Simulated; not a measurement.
**Glassy 58SiO2-11Na2O-13BaO-18CaO (mol %) (102 atoms) in motion**

Wanted: a short trajectory of glassy 58SiO2-11Na2O-13BaO-18CaO (mol %) (102 atoms) with its pair distributions.

Program: an electronic-structure code. Level of theory: Kohn-Sham DFT, PBE, PAW (set soft_2), plane waves. Results are calculated unless marked as measured.

Report form: the programs' logs are mostly left out.

## 1. Starting point

The cell holds 102 atoms: 22 Si, 8 Na, 5 Ba, 7 Ca and 60 O. Its edges and angles: a = 11.396 Å, b = 11.396 Å, c = 11.396 Å, α = 90.0°, β = 90.0°, γ = 90.0°. 102 atoms (22 Si, 8 Na, 5 Ba, 7 Ca, 60 O) placed at random at 3.02 g/cm³, melted at 4000 K for 10 ps at fixed volume with the Morse and Coulomb pair potential with partial charges (Pedone, Malavasi, Menziani, Cormack and Segre, J. Phys. Chem. B 110, 11780 (2006)). Quenched from 4000 K to 300 K at 50 K/ps and fixed volume, held 10 ps at zero pressure.

Before any run, some limits are plain. The quench rate of 50 K/ps is orders of magnitude faster than experiment, which tends to freeze in extra defects. The network of bonds at the start is that of the classical potential that made the cell. Sampling is at Γ alone, for a cell whose shortest periodic width is 11 Å. The levels lack spin–orbit coupling, which is large for the heavy elements here.

## 2. Single point at the start

The forces at the start show how far the geometry lies from a minimum of this functional.

Input file input.yaml:

```yaml
crystal:
  lattice:
    - [11.39575, 0.0, 0.0]
    - [0.0, 11.39575, 0.0]
    - [0.0, 0.0, 11.39575]
  atoms:
    - { symbol: Si, position: [0.45292, 0.57218, 0.96812] }
    - { symbol: Si, position: [0.64082, 0.91683, 0.33929] }
    - { symbol: Si, position: [0.78261, 0.10787, 0.48856] }
    - { symbol: Si, position: [0.21488, 0.61838, 0.64231] }
    - { symbol: Si, position: [0.79737, 0.04642, 0.8984] }
    - { symbol: Si, position: [0.62128, 0.2247, 0.16479] }
    - { symbol: Si, position: [0.26546, 0.48464, 0.40424] }
    - { symbol: Si, position: [0.92807, 0.83081, 0.78122] }
    - { symbol: Si, position: [0.59131, 0.49054, 0.17878] }
    - { symbol: Si, position: [0.39364, 0.8187, 0.07449] }
    - { symbol: Si, position: [0.87312, 0.73098, 0.01815] }
    - { symbol: Si, position: [0.64562, 0.1926, 0.71695] }
    - { symbol: Si, position: [0.95892, 0.67879, 0.55057] }
    - { symbol: Si, position: [0.65889, 0.89145, 0.07274] }
    - { symbol: Si, position: [0.19792, 0.53595, 0.90879] }
    - { symbol: Si, position: [0.38481, 0.11417, 0.78123] }
    - { symbol: Si, position: [0.36406, 0.71765, 0.33287] }
    - { symbol: Si, position: [0.16818, 0.08264, 0.31831] }
    - { symbol: Si, position: [0.57626, 0.73641, 0.50294] }
    - { symbol: Si, position: [0.85853, 0.48222, 0.13197] }
    - { symbol: Si, position: [0.03567, 0.31529, 0.97961] }
    - { symbol: Si, position: [0.44739, 0.08343, 0.32227] }
    - { symbol: Na, position: [0.02176, 0.90037, 0.44757] }
    - { symbol: Na, position: [0.49594, 0.7838, 0.79697] }
    - { symbol: Na, position: [0.9906, 0.41084, 0.68342] }
    - { symbol: Na, position: [0.24168, 0.32754, 0.75937] }
    - { symbol: Na, position: [0.88076, 0.99823, 0.18024] }
    - { symbol: Na, position: [0.73549, 0.89478, 0.62428] }
    - { symbol: Na, position: [0.45394, 0.08931, 0.00442] }
    - { symbol: Na, position: [0.66307, 0.5525, 0.71329] }
    - { symbol: Ba, position: [0.04666, 0.11592, 0.68727] }
    - { symbol: Ba, position: [0.34284, 0.92198, 0.56562] }
    - { symbol: Ba, position: [0.30462, 0.29109, 0.13159] }
    - { symbol: Ba, position: [0.55283, 0.38866, 0.48617] }
    - { symbol: Ba, position: [0.09769, 0.70732, 0.21329] }
    - { symbol: Ca, position: [0.08359, 0.9958, 0.03247] }
    - { symbol: Ca, position: [0.26752, 0.22502, 0.50377] }
    - { symbol: Ca, position: [0.67061, 0.37647, 0.91205] }
    - { symbol: Ca, position: [0.00364, 0.37294, 0.41804] }
    - { symbol: Ca, position: [0.94329, 0.20878, 0.22003] }
    - { symbol: Ca, position: [0.77436, 0.59717, 0.39823] }
    - { symbol: Ca, position: [0.23984, 0.82522, 0.866] }
    - { symbol: O, position: [0.56143, 0.82288, 0.60945] }
    - { symbol: O, position: [0.87601, 0.47642, 0.26862] }
    - { symbol: O, position: [0.93309, 0.73503, 0.43007] }
    - { symbol: O, position: [0.7206, 0.4767, 0.09472] }
    - { symbol: O, position: [0.87591, 0.01357, 0.54015] }
    - { symbol: O, position: [0.18074, 0.03916, 0.45259] }
    - { symbol: O, position: [0.05148, 0.8913, 0.79002] }
    - { symbol: O, position: [0.25113, 0.78205, 0.36498] }
    - { symbol: O, position: [0.33858, 0.57968, 0.32181] }
    - { symbol: O, position: [0.90625, 0.76364, 0.65521] }
    - { symbol: O, position: [0.64373, 0.33444, 0.71998] }
    - { symbol: O, position: [0.09888, 0.67341, 0.58193] }
    - { symbol: O, position: [0.74607, 0.2, 0.18089] }
    - { symbol: O, position: [0.13981, 0.49408, 0.34539] }
    - { symbol: O, position: [0.12889, 0.42167, 0.96421] }
    - { symbol: O, position: [0.66679, 0.80576, 0.41283] }
    - { symbol: O, position: [0.99631, 0.29498, 0.84971] }
    - { symbol: O, position: [0.621, 0.58454, 0.26637] }
    - { symbol: O, position: [0.40586, 0.7024, 0.98171] }
    - { symbol: O, position: [0.40232, 0.76873, 0.20782] }
    - { symbol: O, position: [0.89534, 0.73788, 0.88119] }
    - { symbol: O, position: [0.34287, 0.19867, 0.88465] }
    - { symbol: O, position: [0.90629, 0.08362, 0.96681] }
    - { symbol: O, position: [0.58632, 0.35787, 0.23432] }
    - { symbol: O, position: [0.45242, 0.73204, 0.43838] }
    - { symbol: O, position: [0.94439, 0.84139, 0.06547] }
    - { symbol: O, position: [0.69934, 0.15, 0.59157] }
    - { symbol: O, position: [0.89669, 0.61362, 0.09622] }
    - { symbol: O, position: [0.70208, 0.99362, 0.99078] }
    - { symbol: O, position: [0.91303, 0.54674, 0.54025] }
    - { symbol: O, position: [0.07383, 0.00834, 0.24626] }
    - { symbol: O, position: [0.48722, 0.51577, 0.09221] }
    - { symbol: O, position: [0.83024, 0.93458, 0.81011] }
    - { symbol: O, position: [0.51844, 0.8794, 0.05538] }
    - { symbol: O, position: [0.33725, 0.50237, 0.91082] }
    - { symbol: O, position: [0.62273, 0.61594, 0.53299] }
    [... 18 atom lines left out ...]
    - { symbol: O, position: [0.08921, 0.21491, 0.05117] }
    - { symbol: O, position: [0.17099, 0.64394, 0.98233] }
    - { symbol: O, position: [0.11337, 0.32821, 0.57526] }
    - { symbol: O, position: [0.28055, 0.89034, 0.04751] }
    - { symbol: O, position: [0.68012, 0.90767, 0.20549] }
    - { symbol: O, position: [0.72876, 0.77393, 0.03619] }
kpoints:
  mp_grid: { grid: [1, 1, 1] }
hamiltonian:
  xc: pbe
scf:
  occupations: { method: fermi_dirac, width: 0.078 }
output:
  forces: true
```

Launch:

```console
$ dft run input.yaml --threads 4 --pin off --max-ram 8192MiB --backend cpu --events-out ev --progress --plain --runs-dir out
```

Run time: 16 s. Hardware: 4 threads of Arm Neoverse V2, shared host; peak memory 2 GiB.

Numbers from this run:

| Quantity | Value |
| --- | --- |
| free energy | -102507.5687 eV |
| free energy per atom | -1004.9762 eV/atom |
| SCF cycles | 10 |
| r.m.s. force component | 1.454 eV/Å |
| longest force | 7.74 eV/Å |
| Fermi energy | 6.65 eV |

The r.m.s. force component of 1.5 eV/Å sets the starting point.

Length of the force by element:

```csv
element,coordination,atoms,mean length of the force (eV/Å),spread,least,most
Ba,all,5,0.910,0.178,0.708,1.22
Ca,all,7,1.18,0.368,0.612,1.67
Na,all,8,0.728,0.429,0.224,1.62
O,all,60,2.37,1.23,0.438,7.74
Si,all,22,2.77,1.13,0.599,5.29
```

## 3. Dynamics at 900 K

A Langevin thermostat couples each atom to a heat bath, at the price of damped dynamics. The time step is 1.0 fs.

input.yaml, as its differences from that of step 2:

```diff
@@ -15 +15,8 @@
   forces: true
+md:
+  timestep: 1.0
+  n_steps: 200
+  ensemble: nvt_langevin
+  temperature: 900
+  initial_velocities: maxwell_boltzmann
+  seed: 5675
```

Elapsed: 38 min, on 4 threads; peak memory 2.2 GiB; 2.5 h of CPU time.

The program notes that it switched symmetry off.

The trajectory, sampled:

```
time (fs)  T (K)  potential (meV/atom)
      0.0    891                   0.0
     13.0    977                  -4.9
     27.0    751                  39.6
     40.0    927                  11.7
     53.0    975                  12.0
     67.0    884                  18.6
     80.0    961                   9.7
     93.0    892                  18.5
    107.0    920                   7.9
    120.0    867                   9.1
    133.0    859                   4.8
    147.0    860                  11.0
    160.0    820                   9.8
    173.0    811                  13.1
    187.0    766                  20.7
    200.0    907                   3.7
```

Mean square displacement from the first frame to the last: Si 0.050 Å², Na 0.35 Å², Ba 0.071 Å², Ca 0.17 Å², O 0.12 Å².

Table of mean square displacement by time lag:

| time lag (fs) | Ba (Å²) | Ca (Å²) | Na (Å²) | O (Å²) | Si (Å²) |
| --- | --- | --- | --- | --- | --- |
| 1.0 | 1.2e-5 | 4.9e-5 | 8.3e-5 | 1.4e-4 | 7.8e-5 |
| 5.0 | 3.0e-4 | 0.00120 | 0.00206 | 0.00339 | 0.00188 |
| 9.0 | 9.3e-4 | 0.00377 | 0.00655 | 0.0103 | 0.00561 |
| 13.0 | 0.00187 | 0.00759 | 0.0134 | 0.0196 | 0.0105 |
| 17.0 | 0.00308 | 0.0125 | 0.0223 | 0.0300 | 0.0155 |
| 21.0 | 0.00452 | 0.0183 | 0.0330 | 0.0405 | 0.0201 |
| 25.0 | 0.00614 | 0.0248 | 0.0452 | 0.0506 | 0.0238 |
| 29.0 | 0.00790 | 0.0318 | 0.0587 | 0.0602 | 0.0267 |
| 34.0 | 0.0102 | 0.0410 | 0.0767 | 0.0716 | 0.0296 |
| 38.0 | 0.0122 | 0.0485 | 0.0918 | 0.0803 | 0.0318 |
| 42.0 | 0.0143 | 0.0560 | 0.107 | 0.0886 | 0.0341 |
| 46.0 | 0.0164 | 0.0635 | 0.123 | 0.0961 | 0.0364 |
| 50.0 | 0.0185 | 0.0709 | 0.138 | 0.103 | 0.0388 |
| 54.0 | 0.0207 | 0.0780 | 0.152 | 0.108 | 0.0411 |
| 58.0 | 0.0228 | 0.0848 | 0.166 | 0.112 | 0.0433 |
| 62.0 | 0.0250 | 0.0913 | 0.179 | 0.115 | 0.0454 |
| 67.0 | 0.0277 | 0.0987 | 0.194 | 0.119 | 0.0479 |
| 71.0 | 0.0299 | 0.104 | 0.205 | 0.122 | 0.0498 |
| 75.0 | 0.0321 | 0.109 | 0.215 | 0.125 | 0.0517 |
| 79.0 | 0.0343 | 0.113 | 0.224 | 0.129 | 0.0536 |
| 83.0 | 0.0365 | 0.116 | 0.233 | 0.133 | 0.0555 |
| 87.0 | 0.0387 | 0.118 | 0.241 | 0.136 | 0.0573 |
| 91.0 | 0.0411 | 0.120 | 0.249 | 0.140 | 0.0588 |
| 95.0 | 0.0434 | 0.121 | 0.255 | 0.143 | 0.0600 |
| 100.0 | 0.0464 | 0.122 | 0.263 | 0.146 | 0.0609 |

Over the second half of 200 fs the temperature averages 845 K with swings of 40 K r.m.s. From first frame to last Na has the largest mean square displacement, 0.35 Å² at the end; the farthest move is 1.02 Å. The count of bonds goes from 216 in the first frame to 217 in the last, by one set of cutoffs: 11 pairs passed out of them and 12 came within. The run spans 0.20 ps, too short for its means to be equilibrium values.

## 4. Local order late in the run

The g(r) is a mean over the second half; what follows it is taken at the last frame.

Bonds before and after, by the cutoffs listed below:

```csv
pair,bonds before,bonds after,mean before (Å),mean after (Å),spread before (Å),spread after (Å)
O-Si,88,88,1.609,1.652,0.056,0.058
O-Na,41,42,2.528,2.475,0.246,0.247
O-Ca,43,43,2.496,2.493,0.234,0.273
O-Ba,44,44,3.045,2.981,0.270,0.316
```

Density 3.06 g/cm³, 14.51 Å³ an atom.

Mean of 14 frames. Pair distribution functions g(r), in bins of 0.2 Å:

```csv
r (Å),total,O-O,O-Si,O-Na,O-Ca,O-Ba,Si-Si
1.40,0.01,0.00,0.04,0.00,0.00,0.00,0.00
1.60,2.92,0.00,11.52,0.00,0.00,0.00,0.00
1.80,0.73,0.00,2.90,0.00,0.00,0.00,0.00
2.00,0.06,0.00,0.01,0.37,0.29,0.00,0.00
2.20,0.48,0.00,0.00,2.11,3.47,0.03,0.00
2.40,0.72,0.51,0.00,2.59,3.21,0.68,0.00
2.60,1.56,3.11,0.00,2.25,1.67,2.01,0.00
2.80,1.21,2.46,0.02,0.86,0.79,2.00,0.36
3.00,0.89,0.93,0.13,0.63,0.53,2.00,3.21
3.20,0.88,0.79,0.33,0.66,0.31,1.85,2.97
3.40,0.90,0.81,0.88,0.73,0.29,1.00,0.74
3.60,1.02,0.81,1.20,0.79,0.65,0.62,0.08
3.80,1.04,0.70,1.50,0.76,0.77,0.85,0.25
4.00,1.08,0.75,1.73,0.92,0.92,0.53,0.39
4.20,1.12,0.77,1.87,1.14,1.31,0.70,0.69
4.40,1.01,0.86,1.17,1.06,1.18,1.20,1.49
4.60,0.97,1.00,0.73,1.36,1.23,1.05,1.42
4.80,1.02,1.33,0.59,1.21,1.19,0.99,0.90
5.00,0.98,1.18,0.71,0.95,1.24,1.19,0.87
5.20,1.01,1.24,0.75,1.01,0.89,1.59,0.85
5.40,0.96,1.05,0.92,0.90,0.79,1.24,1.19
5.60,0.90,0.92,0.87,0.97,0.72,0.96,1.16
```

Bonds by pair of elements; cutoffs follow the first minimum of g(r), held within bounds set by covalent radii, and pairs that aren't listed don't count as bonded:

| pair A-B | cutoff (Å) | bonds | mean length (Å) | spread (Å) | shortest (Å) | B about A | A about B |
| --- | --- | --- | --- | --- | --- | --- | --- |
| O-Si | 2.16 | 88 | 1.65 | 0.058 | 1.52 | 1.47 | 4 |
| O-Na | 3.02 | 42 | 2.48 | 0.247 | 2.02 | 0.7 | 5.25 |
| O-Ca | 3.22 | 43 | 2.49 | 0.273 | 2.08 | 0.717 | 6.14 |
| O-Ba | 3.58 | 44 | 2.98 | 0.316 | 2.28 | 0.733 | 8.8 |

How many atoms have how many bonded neighbours:

```csv
element,mean,2,3,4,5,6,7,8,10
Ba,8.8,0,0,0,0,0,0,3,2
Ca,6.14,0,0,0,2,2,3,0,0
Na,5.25,0,0,2,3,2,1,0,0
O,3.62,3,26,22,9,0,0,0,0
Si,4,0,0,22,0,0,0,0,0
```

Bond angles, per cent of each kind in bins of 5°:

| angle (°) | O-Si-O | O-Ca-O | O-Na-O | Ba-O-Si |
| --- | --- | --- | --- | --- |
| 50–55 | 0.0 | 1.8 | 0.0 | 0.0 |
| 55–60 | 0.0 | 6.2 | 5.4 | 0.0 |
| 60–65 | 0.0 | 1.8 | 7.5 | 0.0 |
| 65–70 | 0.0 | 4.4 | 4.3 | 0.0 |
| 70–75 | 0.0 | 8.0 | 4.3 | 1.8 |
| 75–80 | 0.0 | 8.0 | 2.1 | 5.3 |
| 80–85 | 0.0 | 9.7 | 6.5 | 7.0 |
| 85–90 | 0.0 | 7.1 | 8.6 | 8.8 |
| 90–95 | 2.3 | 3.5 | 6.5 | 10.5 |
| 95–100 | 12.9 | 1.8 | 4.3 | 15.8 |
| 100–105 | 20.5 | 5.3 | 7.5 | 3.5 |
| 105–110 | 15.2 | 7.1 | 5.4 | 10.5 |
| 110–115 | 21.2 | 7.1 | 7.5 | 8.8 |
| 115–120 | 19.7 | 2.6 | 3.2 | 7.0 |
| 120–125 | 6.8 | 3.5 | 2.1 | 3.5 |
| 125–130 | 1.5 | 0.9 | 1.1 | 5.3 |
| 130–135 | 0.0 | 1.8 | 4.3 | 5.3 |
| 135–140 | 0.0 | 8.0 | 2.1 | 0.0 |
| 140–145 | 0.0 | 1.8 | 5.4 | 3.5 |
| 145–150 | 0.0 | 0.9 | 2.1 | 1.8 |
| 150–155 | 0.0 | 2.6 | 3.2 | 0.0 |
| 155–160 | 0.0 | 0.9 | 4.3 | 0.0 |
| 160–165 | 0.0 | 0.9 | 2.1 | 0.0 |
| 165–170 | 0.0 | 2.6 | 0.0 | 0.0 |
| 170–175 | 0.0 | 0.9 | 0.0 | 1.8 |
| 175–180 | 0.0 | 0.9 | 0.0 | 0.0 |

Bond angles (no mean is given where the spread exceeds 20°):

```
  angle  count  mean (°)  spread (°)
 O-Si-O    132       109         7.9
 O-Ca-O    113         -           -
 O-Na-O     93         -           -
Ba-O-Si     57         -           -
```

Oxygen atoms by the number of network formers (Si, P, Ge, B, Al, As, Ga) bound to them:

```csv
network formers bound to O,O atoms,per cent
0,1,1.7
1,30,50
2,29,48.3
```

Network units: each former by its oxygen neighbours and how many of them bridge to another former:

```csv
former,O neighbours,bridging O,atoms
Si,4,1,2
Si,4,2,6
Si,4,3,12
Si,4,4,2
```

Bond length by coordination (bonds to H left out):

```
element  coordination  atoms  mean bond length (Å)
     Ba             8      3                  2.94
     Ba            10      2                  3.04
     Ca             5      2                  2.43
     Ca             6      2                  2.47
     Ca             7      3                  2.54
     Na             4      2                  2.42
     Na             5      3                  2.48
     Na             6      2                  2.45
     Na             7      1                  2.57
      O             2      3                  1.65
      O             3     26                  2.11
      O             4     22                  2.33
      O             5      9                  2.41
```

Rings of the network by King's shortest-path rule, up to 12 atoms, one path for each pair of neighbours; H, halogens, alkali and alkaline-earth atoms are left out, and the last column divides by all other atoms, bonded or not:

```
ring size (atoms)  rings  per network atom
                8      1             0.012
               10      1             0.012
               12      1             0.012
```

By these cutoffs 60 % of Ba atoms have 8, 43 % of Ca atoms have 7, 38 % of Na atoms have 5 and 43 % of O atoms have 3 bonded neighbours. The O-Si-O angle averages 109° with a spread of 8°. 48 % of the oxygens bridge two formers (Si) and 50 % are non-bridging; 2 % join none. The commonest Si unit has 4 oxygens, 3 of them shared with other formers (12 of 22 atoms). Rings of 8, 10 and 12 atoms are the most common (33 % each of those counted); sizes run from 8 to 12, where the search stops.

(Continued in part 2 of 2.)

[Logs are printed without paths, hosts, clocks, repeated set-up lines and the standing remarks that a program may print on its own settings, such as how far it seeks lower states.]

[Hosts, paths, dates, database ids (printed as entryN), source tags and the programs' standing remarks are cut or masked in the printed files.]
